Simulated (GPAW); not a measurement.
# Cost against accuracy in the optics of CuO (Tenorite)

Aim: to see which settings the spectrum of CuO (Tenorite) depends on, and what each costs.

Method: DFT, PBE, plane-wave PAW (GPAW data sets), scalar-relativistic, RPA, optical limit, in GPAW 26.7.0.

## Step 1: Set-up

Symmetry: Cc, No. 9, monoclinic system. The conventional cell has a = 4.689 Å, b = 3.427 Å, c = 5.132 Å, α = 90.00°, β = 99.65°, γ = 90.00°. Cu has 4 O at 1.91 to 2.02 Å nearest. Nearest to O lie 4 Cu at 1.91 to 2.02 Å. Farther neighbours and most contacts between anions are not listed.

## Step 2: Ground state

First the ground state: is it a metal or has it a gap?

This step: DFT, PBE, plane-wave PAW (GPAW data sets), scalar-relativistic, ground state (GPAW 26.7.0).

Contents of gs.py:

```python
from ase import Atoms
from ase.dft.bandgap import bandgap
from gpaw import GPAW, PW, FermiDirac

atoms = Atoms(['Cu', 'Cu', 'O', 'O'],
              cell=[[2.344650000000, -1.713400000000, 0.000000000000],
                    [2.344650000000, 1.713400000000, 0.000000000000],
                    [-0.860554355200, 0.000000000000, 5.059436392700]],
              scaled_positions=[[0.496800000000, 0.003200000000, 0.500000000000],
                                [0.003200000000, 0.496800000000, 0.000000000000],
                                [0.405600000000, 0.571400000000, 0.753700000000],
                                [0.571400000000, 0.405600000000, 0.253700000000]],
              pbc=[True, True, True])
atoms.calc = GPAW(mode=PW(500), xc='PBE', kpts={'size': (8, 8, 5), 'gamma': True},
                  occupations=FermiDirac(0.05), maxiter=150, txt='gs.txt')
print('energy (eV)', atoms.get_potential_energy())
print('Fermi level (eV)', atoms.calc.get_fermi_level())
print('valence electrons', atoms.calc.get_number_of_electrons())
print('gap (eV)', bandgap(atoms.calc, output=None)[0])
print('direct gap (eV)', bandgap(atoms.calc, direct=True, output=None)[0])
atoms.calc.write('gs.gpw')
```

The run is started by

```
$ OMP_NUM_THREADS=1 python gs.py
```

Numbers of over 12 decimals in the logs are rounded to 6 here.

What it wrote:

```text
__  _  _
 | _ |_)|_||  |
 |__||  | ||/\| - 26.7.0

Versions:
  Python: 3.12.14
  ASE:    3.29.0
  Numpy:  2.5.5
  Scipy:  1.18.1
  Libxc:  7.0.0

Input parameters:
  mode=PW(ecut=500.0),
  kpts=MonkhorstPack(size=(8, 8, 5), gamma=True),
  maxiter=150,
  occupations=Occupations(name='fermi-dirac', width=0.05, fixmagmom=False),
  xc=XC(name='PBE')

Diagonalizing LCAO Hamiltonian
Converting LCAO to pw mode

          O

[...]
| band index |      eig [eV] | occ [0-2] |
|          0 |       -13.445 |     2.000 |
|        ... |               |           |
|          8 |         3.467 |     2.000 |
|          9 |         3.758 |     2.000 |
[...]
|         23 |        22.925 |     0.000 |
|         24 |        23.259 |     0.000 |

No gap
No difference between direct/indirect transitions

--- standard output ---
energy (eV) -18.823350
Fermi level (eV) 6.517921
valence electrons 34.0
gap (eV) 0.0
direct gap (eV) 0.0
[key lines of the parts left out:]
Converged in 12 steps
Free energy:     -18.831837
dipole moment: (-8.229476, -0.000004, -10.966789)  # |e|*Ang
```

The job ended after 74 s (1 thread of Arm Neoverse V2, shared host; peak memory 0.24 GiB).

This run has no spin polarisation, although Cu can carry a moment.

This step gave:

* energy: -18.82 eV
* Fermi energy: 6.518 eV
* electrons: 34

There are states at the Fermi level within the smearing, so the occupations stay smeared and the carriers get a Drude term.

## Step 3: Bands for the response

At the fixed density, many empty bands are solved on the mesh of the response, since the spectrum sums over them.

This step: DFT, PBE, plane-wave PAW (GPAW data sets), scalar-relativistic, bands at fixed density (GPAW 26.7.0).

Contents of nscf.py:

```python
from ase.dft.bandgap import bandgap
from gpaw import GPAW, FermiDirac

calc = GPAW('gs.gpw').fixed_density(kpts={'size': (11, 11, 6), 'gamma': True}, nbands=45, convergence={'bands': 39},
                                    occupations=FermiDirac(0.05), txt='nscf.txt')
print('gap (eV)', bandgap(calc, output=None)[0])
print('direct gap (eV)', bandgap(calc, direct=True, output=None)[0])
print('top band over the Fermi level (eV)', min(calc.get_eigenvalues(kpt=k)[38] for k in range(len(calc.get_ibz_k_points()))) - calc.get_fermi_level())
calc.write('full.gpw', mode='all')
```

The run is started by

```
$ OMP_NUM_THREADS=1 python nscf.py
```

What it wrote:

```text
Diagonalizing LCAO Hamiltonian
Converting LCAO to pw mode
convergence criteria:
- Maximum integral of absolute [eigenst]ate change: 4e-08 eV^2 / valence electron
maximum number of iterations: 150

SCF iterations
|iter     |      energy | eigst |  dens |
|iter:   1||             | +3.09 |       |
|iter:   2||             | +1.67 |       |
|iter:   3||             | +0.72 |       |
[...]
|iter:  11||             | -6.65 |       |
|iter:  12||             | -7.38 |       |
|iter:  13||             | -7.93c|       |
SCF steps: 13
  __  _  _
 | _ |_)|_||  |
 |__||  | ||/\| - 26.7.0

Versions:
  Python: 3.12.14
  ASE:    3.29.0
  Numpy:  2.5.5
  Scipy:  1.18.1
  Libxc:  7.0.0

Input parameters:
  mode=PW(ecut=500.0),
  convergence={'bands': 39},
  gpts=array([15, 15, 27]),
  kpts=MonkhorstPack(size=(11, 11, 6), gamma=True),
  maxiter=150,
  nbands=45,
  occupations=Occupations(name='fermi-dirac', width=0.05, fixmagmom=False),
  parallel={},
  xc=XC(name='PBE')

--- standard output ---
gap (eV) 0.0
direct gap (eV) 0.0
top band over the Fermi level (eV) 30.177892
```

Run time: 4.8 min. Hardware: 1 thread; peak memory 0.53 GiB.

## Step 4: Dielectric function, RPA

Transitions between filled and empty bands, summed over the zone, give the optical response, so mesh, band count and broadening shape it.

The induced potential is part of this response.

This step: DFT, PBE, plane-wave PAW (GPAW data sets), scalar-relativistic, RPA, optical limit (GPAW 26.7.0).

Contents of df.py:

```python
from gpaw.response.df import DielectricFunction

df = DielectricFunction('full.gpw', frequencies={'type': 'nonlinear', 'domega0': 0.03, 'omega2': 8},
                        ecut=60,
                        eta=0.15,
                        nbands=39,
                        rate=0.1,
                        txt='df.txt')
for direction in ['x', 'y', 'z']:
    df.get_dielectric_function(xc='RPA', direction=direction, filename=f'df_{direction}.csv')
```

The run is started by

```
$ OMP_NUM_THREADS=1 python df.py
```

What it wrote:

```text
Using integrator: PointIntegrator
NonLinearFrequencyDescriptor(from 0.000 to 56.600 eV, 481 points)
Nonperiodic BCs:  [False False False]
Using integrator: PointIntegrator
NonLinearFrequencyDescriptor(from 0.000 to 56.600 eV, 481 points)
Nonperiodic BCs:  [False False False]
Using integrator: PointIntegrator

Calculating chi0 body with:
    Ground state adapter containing:
    Number of spins: 1
    Number of kpoints: 726
    Number of irreducible kpoints: 364
    Number of completely occupied states: 16
    Number of partially occupied states: 18

[...]
Integral kind: spectral function wings

Calculating drude chi0 with:
    Number of frequency points:481
    Plasma frequency decay rate: 0.1 eV

    Ground state adapter containing:
    Number of spins: 1
    Number of kpoints: 726
    Number of irreducible kpoints: 364
    Number of completely occupied states: 16
    Number of partially occupied states: 18

Symmetries of q_c:
    Direct symmetries (Uq -> q): 1
    Indirect symmetries (TUq -> q): 1
In total 2 allowed symmetries.

364 groups of equivalent kpoints. 49.862259% reduction.

Integral kind: intraband
Plasma frequency:
[[4.12-0.j   0.  +0.j   0.  +3.31j]
 [0.  +0.j   2.26-0.j   0.  -0.j  ]
 [0.  +3.31j 0.  -0.j   4.49-0.j  ]]
```

Elapsed: 34 s, on 1 thread; peak memory 0.29 GiB.

Sum at mesh points, not converged in k. Im ε against photon energy; read off at these points:

| photon energy (eV) | E ∥ x | E ∥ y | E ∥ z |
| --- | --- | --- | --- |
| 0.50 | 76.2 | 21.9 | 56.0 |
| 1.00 | 15.9 | 8.68 | 11.7 |
| 1.50 | 6.57 | 4.37 | 8.91 |
| 1.84 | 6.64 | 5.89 | 12.8 |
| 2.00 | 6.78 | 5.92 | 12.2 |
| 2.50 | 3.91 | 4.20 | 7.43 |
| 3.00 | 2.27 | 2.85 | 4.78 |
| 3.50 | 1.24 | 1.27 | 2.37 |
| 4.00 | 1.41 | 1.66 | 2.26 |
| 4.50 | 2.22 | 3.50 | 3.66 |
| 5.00 | 3.33 | 4.36 | 3.28 |
| 5.50 | 3.83 | 4.39 | 3.00 |
| 5.87 | 4.34 | 4.88 | 2.96 |
| 6.00 | 4.10 | 4.85 | 2.91 |
| 6.50 | 3.97 | 4.96 | 3.25 |
| 6.66 | 4.25 | 5.03 | 3.58 |
| 6.71 | 4.30 | 4.97 | 3.67 |
| 7.00 | 3.93 | 3.80 | 3.53 |
| 7.50 | 2.95 | 2.87 | 2.75 |
| 8.00 | 2.61 | 2.67 | 2.44 |
| 8.50 | 2.27 | 2.03 | 1.55 |
| 9.00 | 1.98 | 1.55 | 1.33 |
| 9.50 | 1.64 | 1.81 | 1.32 |
| 10.00 | 1.54 | 2.08 | 1.66 |
| 10.50 | 1.72 | 2.35 | 2.48 |
| 11.00 | 1.93 | 2.63 | 2.88 |
| 11.50 | 2.16 | 2.48 | 2.80 |
| 12.00 | 1.95 | 2.14 | 2.50 |
| 12.50 | 1.97 | 1.82 | 1.97 |
| 13.00 | 2.06 | 1.82 | 1.70 |
| 13.50 | 1.92 | 1.51 | 1.47 |
| 14.00 | 2.25 | 1.66 | 1.49 |
| 14.50 | 2.08 | 1.59 | 1.52 |
| 15.00 | 2.07 | 1.71 | 1.47 |
| 15.50 | 1.78 | 1.65 | 1.56 |
| 16.00 | 1.63 | 1.48 | 1.41 |
| 16.50 | 1.47 | 1.33 | 1.35 |
| 17.00 | 1.33 | 1.25 | 1.42 |
| 17.50 | 1.17 | 1.16 | 1.38 |
| 18.00 | 1.16 | 1.09 | 1.37 |
| 18.50 | 1.10 | 1.10 | 1.31 |
| 19.00 | 1.05 | 1.11 | 1.33 |
| 19.50 | 1.07 | 1.04 | 1.25 |
| 20.00 | 1.05 | 0.910 | 1.16 |
| 20.50 | 0.898 | 0.805 | 1.04 |
| 21.00 | 0.887 | 0.756 | 0.965 |
| 21.50 | 0.754 | 0.697 | 0.836 |

The most distinct maxima of the Im ε (E ∥ x) lie at 5.87 and 14.04 eV, the highest at 5.87 eV. 

## Step 5: ALDA kernel

ALDA on top of RPA lets exchange and correlation respond too.

This step: DFT, PBE, plane-wave PAW (GPAW data sets), scalar-relativistic, linear-response TDDFT with the ALDA kernel, optical limit (GPAW 26.7.0).

df.py: that of step 4 with these lines changed.

```diff
@@ -9,2 +9,2 @@
 for direction in ['x', 'y', 'z']:
-    df.get_dielectric_function(xc='RPA', direction=direction, filename=f'df_{direction}.csv')
+    df.get_dielectric_function(xc='ALDA', direction=direction, filename=f'df_{direction}.csv')
```

The run is started by

```
$ OMP_NUM_THREADS=1 python df.py
```

What it wrote:

```text
Using integrator: PointIntegrator
NonLinearFrequencyDescriptor(from 0.000 to 56.600 eV, 481 points)
Nonperiodic BCs:  [False False False]
Using integrator: PointIntegrator
NonLinearFrequencyDescriptor(from 0.000 to 56.600 eV, 481 points)
Nonperiodic BCs:  [False False False]
Using integrator: PointIntegrator

Calculating chi0 body with:
    Ground state adapter containing:
    Number of spins: 1
    Number of kpoints: 726
    Number of irreducible kpoints: 364
    Number of completely occupied states: 16
    Number of partially occupied states: 18

[...]
Integral kind: spectral function wings

Calculating drude chi0 with:
    Number of frequency points:481
    Plasma frequency decay rate: 0.1 eV

    Ground state adapter containing:
    Number of spins: 1
    Number of kpoints: 726
    Number of irreducible kpoints: 364
    Number of completely occupied states: 16
    Number of partially occupied states: 18

Symmetries of q_c:
    Direct symmetries (Uq -> q): 1
    Indirect symmetries (TUq -> q): 1
In total 2 allowed symmetries.

364 groups of equivalent kpoints. 49.862259% reduction.

Integral kind: intraband
Plasma frequency:
[[4.12-0.j   0.  +0.j   0.  +3.31j]
 [0.  +0.j   2.26-0.j   0.  -0.j  ]
 [0.  +3.31j 0.  -0.j   4.49-0.j  ]]
```

It took 41 s on 1 thread; peak memory 0.53 GiB.

The runs together, line E ∥ x. Table of Im ε, E ∥ x by photon energy; read off at these points:

| photon energy (eV) | base run | ALDA kernel |
| --- | --- | --- |
| 0.50 | 76.2 | 76.4 |
| 1.00 | 15.9 | 16.0 |
| 1.50 | 6.57 | 6.60 |
| 2.00 | 6.78 | 6.82 |
| 2.50 | 3.91 | 3.91 |
| 3.00 | 2.27 | 2.27 |
| 3.50 | 1.24 | 1.25 |
| 4.00 | 1.41 | 1.44 |
| 4.50 | 2.22 | 2.25 |
| 5.00 | 3.33 | 3.38 |
| 5.50 | 3.83 | 3.88 |
| 5.87 | 4.34 | 4.40 |
| 6.00 | 4.10 | 4.16 |
| 6.50 | 3.97 | 4.10 |
| 6.71 | 4.30 | 4.38 |
| 7.00 | 3.93 | 3.94 |
| 7.50 | 2.95 | 2.93 |
| 8.00 | 2.61 | 2.60 |
| 8.50 | 2.27 | 2.26 |
| 9.00 | 1.98 | 1.98 |
| 9.50 | 1.64 | 1.65 |
| 10.00 | 1.54 | 1.56 |
| 10.50 | 1.72 | 1.75 |
| 11.00 | 1.93 | 2.00 |
| 11.50 | 2.16 | 2.23 |
| 12.00 | 1.95 | 2.01 |
| 12.50 | 1.97 | 2.04 |
| 13.00 | 2.06 | 2.14 |
| 13.50 | 1.92 | 1.98 |
| 14.00 | 2.25 | 2.32 |
| 14.50 | 2.08 | 2.13 |
| 15.00 | 2.07 | 2.12 |
| 15.50 | 1.78 | 1.82 |
| 16.00 | 1.63 | 1.67 |
| 16.50 | 1.47 | 1.52 |
| 17.00 | 1.33 | 1.38 |
| 17.50 | 1.17 | 1.22 |
| 18.00 | 1.16 | 1.20 |
| 18.50 | 1.10 | 1.14 |
| 19.00 | 1.05 | 1.11 |
| 19.50 | 1.07 | 1.16 |
| 20.00 | 1.05 | 1.06 |
| 20.50 | 0.898 | 0.897 |
| 21.00 | 0.887 | 0.882 |
| 21.50 | 0.754 | 0.748 |

The most distinct maxima of the Im ε, E ∥ x (base run) lie at 5.87 and 14.04 eV, the highest at 5.87 eV. 

## Step 6: What came out

In words: The carriers' damping of 0.1 eV is typed, not computed; it shapes the response at the lowest energies. The run has no spin polarisation; magnetic order or correlation, untested here, could change the spectrum. In this version of GPAW the matrix elements of the optical limit are incomplete, which can lower ε − 1 by up to a tenth where first-row anions or d states rule, and shift it by more in d metals. GPAW's carrier term has the form −ωp²/(ω + i·rate)², which damps like twice the rate and fails at low energy, so the curves leave the lowest energies out. In the base run the sum runs over mesh points 0.21 Å⁻¹ apart with no interpolation, so peaks are partly noise of the mesh, and the Drude plasma energy, a sum over the Fermi surface, isn't converged.

[Machine, clock and banner lines and Python warnings are left out of the logs.]

[Logs are printed without paths, hosts, clocks, repeated set-up lines and the standing remarks that a program may print on its own settings, such as how far it seeks lower states.]

[Hosts, paths, dates, database ids (printed as entryN), source tags and the programs' standing remarks are cut or masked in the printed files.]
